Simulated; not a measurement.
# The self-interstitial B_i (4-fold void) in BP (F-43m) at charge +3, part 2 of 2

One charge state (+3) of a self-interstitial in BP (F-43m), run in a cell of 54 host atoms with 1 B put in.

Plane-wave PAW DFT, r2SCAN; relaxation and single points of a defect supercell at fixed charge in a uniform background.

So far: Starting point; Relaxing the atoms, r2SCAN.

### Step 3. Single point on the relaxed structure

Level of this step: plane-wave PAW DFT, r2SCAN; single point of a charged defect supercell on the structure relaxed with r2SCAN.

This run also reports how far each state near the gap is spread.

qp3.point/input.yaml

```yaml
crystal:
  checkpoint: "../qp3.relax.run"
  host: checkpoint
total_charge: 3
basis:
  ecutwfc: 500
  xc_grid: 2
hamiltonian:
  xc: r2scan
kpoints:
  mp_grid: { grid: [2, 2, 2], shift: [0.5, 0.5, 0.5] }
scf:
  occupations: { method: fixed }
  max_iter: 100
output:
  forces: true
  eigenvalues: true
  charged_corrections:
    epsilon: 9.31
    static_epsilon: 9.42
    defect_position: [0.75, 0.083333, 0.75]
  eigenstates: { localisation: true }
  populations: true
  band_densities: [{ bands: [v1, v1] }, { bands: [c1, c1] }]
  write_density: true
  write_potential: true
  volumetric_format: npy
checkpoint:
  read: "../qp3.relax.run"
  write: "../qp3.point.run"
  compress: false
  write_wavefunctions: false
  write_every: 100000
```

The run is started by

```
$ dft run input.yaml --threads 4 --pin off --max-ram 7536MiB --backend cpu --events-out ev --progress --plain --runs-dir out
```

Numbers of over 12 decimals in the logs are rounded to 6 here.

What it wrote:

```text
[...]
crystal.checkpoint: the structure is that of <dir>, a `relax` run, at its step 8: its result, under r2scan at a charge of 3 e; 55 atoms read, 0 with a starting moment; crystal.structure_sha256 for this input is
[...]
Crystal: 55 atoms, lattice volume = 630.197 Å³
Basis set: ecut = 500 eV, 16049 PW (Γ), exchange–correlation on 144×144×144 points (8 copies of the dense FFT grid, shifted against one another)
Bands: 163, of which v1, the nominal top of the filled ones, is band 108 counted from 1 (107 counted from 0)
Symmetry: 1 space group operations
[...]
k-points: 4 of 8 (time reversal used)
[...]
SCF iter   1: F=—  HF=-24930.004500 eV  |F-HF|=—  |Δ(HF+E_count)|=         —  Δρ=2.29e-6  dr2=2.13e-8  dr2_τ=3.15e-10  ethr=3.12e-11  ⟨swp⟩=3.0  Hψ=1524  notcnv=0
[...]
SCF iter   2: F=-24930.004500 eV  HF=-24930.004500 eV  |F-HF|=4.19e-9  |Δ(HF+E_count)|=   6.83e-9  Δρ=1.42e-6  dr2=8.35e-9  dr2_τ=7.42e-11  ethr=9.86e-12  ⟨swp⟩=8.2  Hψ=3045  notcnv=0
SCF 1 converged in 2 iterations: F = -24930.004500 eV  dr2 = 8.35e-9
[...]
SCF converged after 2 iterations
Free energy (F): -24930.004500 eV
[...]
Internal energy: -24930.004500 eV  (E = F + TS)
E sigma→0 (E₀):  -24930.004500 eV
Fermi energy:    9.123576 eV
[...]
--- Forces (eV/Å), atoms counted from 1 ---
  atom   1  B     -0.00381983    -0.00104336    -0.00602566
  atom   2  P      0.00525816    -0.00010212     0.00632099
  [... 2 atoms left out ...]
  atom   5  B      0.00295744    -0.00214584     0.00690188
  [... 16 atoms left out ...]
  atom  22  P      0.00971955    -0.00128969     0.00935921
  [... 1 atom left out ...]
  atom  24  P      0.00386354     0.00563253    -0.00204866
  [... 11 atoms left out ...]
  atom  36  P      0.00508795     0.00227702     0.00166541
  atom  37  B     -0.00112553    -0.00705364     0.00796972
  [... 2 atoms left out ...]
  atom  40  P     -0.00392085     0.00533369     0.00356185
  atom  41  B      0.00232576    -0.00064781    -0.00889969
  [... 5 atoms left out ...]
  atom  47  B     -0.00133825    -0.00544566    -0.00404331
  [... 4 atoms left out ...]
  atom  52  P      0.00047183     0.00581434     0.00739323
  [... 2 atoms left out ...]
  atom  55  B     -0.01716595    -0.00425974    -0.01157842
  max |Σ_I F_I| component: 3.22e-4 eV/Å
--- Charged-cell corrections in eV (Makov–Payne, q = +3.000 e, ε = 9.310 of the electrons, 9.420 with the ions) ---
[...]
E_corr1          = +2.344744  (monopole, q²α_M/2εL)
  F Makov-Payne    = n/a  (the rows are of the electrons' constant alone; dft place-levels tells what screens the charge)
[...]
--- Band table (eV) ---
[...]
[... further k-points left out ...]
--- Löwdin populations: 55 sites ---
  site symbol       q [e]
     0      B      3.6526
     1      P      4.1954
  [... 2 atoms left out ...]
     4      B      3.6128
  [... 16 atoms left out ...]
    21      P      4.1198
  [... 1 atom left out ...]
    23      P      4.1177
  [... 11 atoms left out ...]
    35      P      4.1220
    36      B      3.6143
  [... 2 atoms left out ...]
    39      P      4.1183
    40      B      3.6144
  [... 5 atoms left out ...]
    46      B      3.6108
  [... 4 atoms left out ...]
    51      P      4.1229
  [... 2 atoms left out ...]
    54      B      2.8661
  spilling = 0.008620 (of n_electrons = 216.000000)
--- Band densities, each state counted as filled ---
  window                                       electrons  max residual (eV)  cut levels
  bands: [v1, v1]                               2.000000             1.6e-9           0
  bands: [c1, c1]                               2.000000             2.7e-4           0
```

The job ended after 22 s (4 threads of Arm Neoverse V2, shared host; peak memory 2.6 GiB).

From eigenstates.tsv, first k-point; energies on the run's zero. The participation number counts the atoms that a state is spread over, of 55; bands count from 0.

```
spin  band  energy (eV)  occupation  participation  largest share on  share
both   102        7.882        2.00           45.4                P4   0.03
both   103        8.165        2.00           52.6               B43   0.03
both   104        8.217        2.00           52.6               B33   0.02
both   105        8.338        2.00           51.4               B33   0.03
both   106        9.086        2.00           16.6               B55   0.20
both   107        9.124        2.00           52.5               B15   0.03
both   108        9.192        0.00           53.3               B31   0.03
both   109       10.909        0.00           19.3               B55   0.17
both   110       11.116        0.00           46.7               P24   0.05
both   111       11.129        0.00           47.9               P54   0.05
both   112       11.291        0.00           47.5               B55   0.04
```

Under r2SCAN at the first k-point of a 2×2×2 shifted mesh, the highest filled state is spread over 53 of 55 atoms, and the lowest empty one, 0.07 eV above it, is spread over 53 of 55 atoms.

Löwdin populations of the atoms near the centre, and their excess over far atoms of the same element, which can also hold differences between inequivalent host sites (the log counts sites from 0):

```
atom  distance from the centre (Å)  electrons  excess
 B55                          0.02      2.866  -0.789
 B37                          1.91      3.614  -0.041
  B5                          1.93      3.613  -0.042
 B41                          1.93      3.614  -0.040
 B47                          1.95      3.611  -0.044
 P52                          2.33      4.123  -0.071
 P22                          2.33      4.120  -0.074
 P40                          2.34      4.118  -0.075
```

Smooth density of the highest filled band in the ac plane at fractional y = 0.083, through the centre, with atoms of B within 0.45 Å of it.

Ten steps, logarithmic in the rise over the least value, from '0' (0.00 × 1e-2 Å⁻³) to '9' (1.63 × 1e-2 Å⁻³), each cell a mean:
```
864323699864213688753213689
875431478875421468865321468
665432135665431146765421135
333333222333322223565321112
111123442111123433454223331
100024554200024554332345553
200025776410024676421356775
521125798642114688632246887
753213799864312588754324788
765421478875431367765421467
554431146765432024554431135
233322222343332211233222212
001123432111123432100023432
100024554200024654200024554
310025776410035786410025776
631115798731025899631115798
864313799864214799864313699
875432478875422478875431478
665432146665431146665442135
333333222343332112343333222
111123432111122332111123432
200024554200023543100024554
310025776310024665300025776
631115798631014787520025798
```
Columns run along a (9.6 Å), rows up along c (9.6 Å). Atoms in or near the plane, at fractional coordinates: B at (0.75, 0.75).

Smooth density of the lowest empty band in the ac plane at fractional y = 0.083, through the centre, with atoms of B within 0.45 Å of it.

Ten steps, logarithmic in the rise over the least value, from '0' (0.00 Å⁻³) to '9' (0.11 Å⁻³), each cell a mean:
```
321111234310123456554210234
321101123321123334433321123
221000011211122124543122111
000000000000122136887511220
000000000000123237999862222
200000000000123326999985133
310000111100013434899997334
530001233210002454479997445
541111244421101356436775346
542121134431111135542332235
432222112221012113443221234
321122100110001210123322223
111122100000000111001121111
000111100000000011000000000
000011111100000111100000011
110001233210001233210000122
321001234421000234321000134
321000123421000124321000123
221100012221112112221000112
111111001111122211110000011
000011000001122221000000000
000001100000111110000000000
100011111000112333210000111
211011232100123455432100233
```
Columns run along a (9.6 Å), rows up along c (9.6 Å). Atoms in or near the plane, at fractional coordinates: B at (0.75, 0.75).

Electrostatic potential energy in the ac plane at fractional y = 0.083, through the centre, with atoms of B within 0.45 Å of it. With pseudopotentials it is smooth inside the atoms' cores, unlike the true potential.

Ten even steps from '0' (-7 eV) to '9' (13 eV), each cell a mean:
```
268999730279998730268999730
368999864468988863257888874
778888888778888876567888888
999988899999988876424788899
999999899999998875000268889
999999889999998876100027888
899998777899998766400005667
689998633689998632442015522
378999730279999730256666620
468889874468988874367878763
778888888778888888778888887
999988899999988899999988889
999998899999998899999998899
999999889999999889999999889
899998777899998777899998777
689998633689998633689998633
278999730279999730278999730
368999874468999874468999864
778888888778888888778988887
999988899999988899999988899
999999899999998899999999899
999999889999999889999999889
899998767899998777899998767
689998633689998633689998632
```
Columns run along a (9.6 Å; values clipped at the 3rd and 97th percentile), rows up along c (9.6 Å). Atoms in or near the plane, at fractional coordinates: B at (0.75, 0.75).

From the caveats of place-levels on the r2SCAN run of this state at a 2×2×2 shifted mesh, each cut to its opening words:

- charge +3: it parts from the run at its places by a charge that spreads by about 2 Å along one vector (1.4 Å or more is wide), by its potential at epsilon 9.31, taken for [...]
- charge +3: a band-filling correction moves a carrier to the host's band edge, which changes its energy by -1.147 eV
- charge +3: its alignment with the host at atomic sites is doubtful: the mean over the far sites moves by -0.0632 eV from their farther parts to their nearer, more than [...]

### Step 4. Outcome

```yaml
charge: +3
total_moment: none, the run has no spin polarisation
energy_gained_in_the_first_finished_relaxation_of_this_state_as_set_up: 2.02 eV, from the start as set up
largest_displacement_from_the_places_given_at_the_start: 0.07 Å
neighbours_of_b55: B 1.91, B 1.93, B 1.93, B 1.95, P 2.32, P 2.33, P 2.33, P 2.34, P 2.34, P 2.35 Å
highest_filled_state_at_the_first_k_point: spread over 53 of 55 atoms
lowest_empty_state_at_the_first_k_point: 0.07 eV above it, spread over 53 of 55 atoms
```

**Reading.** At charge +3 the cell relaxes by 2.02 eV from its start (a figure that depends in part on that start) in its first finished relaxation; after the last one (r2SCAN) atoms stand up to 0.07 Å from the places given at the start; at the first k-point the highest filled state is spread over 53 of 55 atoms and the lowest empty one lies 0.07 eV above it. place-levels (r2SCAN) holds charge +3 at 0 μB (lowest) and 2 μB (0.26 eV over the lowest), and puts (+3/+2) at 0.00 eV (with band filling) above the valence top, with a gap of 1.41 eV. The energy fell by 2.021 eV from the randomly displaced start; against the sites as typed, P54 ends farthest off, by 0.07 Å, once the mean shift is taken out. Against a neutral run at the same places, place-levels reads the difference in charge as wide (2.01 Å where it is widest against the cell, wide from 1.36 Å); the carrier so read can be that of either run. Under r2SCAN at a 2×2×2 shifted mesh, the place-levels run that reads this state adds a band-filling term of -1.15 eV, which it does where it finds carriers beyond a band edge of the host. What this leaves open: r2SCAN makes the gap too small and tends to spread out bound carriers.

[Logs are printed without paths, hosts, clocks, repeated set-up lines and the standing remarks that a program may print on its own settings, such as how far it seeks lower states.]

[Hosts, paths, dates, database ids (printed as entryN), source tags and the programs' standing remarks are cut or masked in the printed files.]

[A defect's name tells the site on which it was built; relaxed atoms can leave that site.]

[For some hosts the program warned that the k-mesh of the response run may be too coarse for force constants and the static dielectric constant; such warnings are not shown here.]
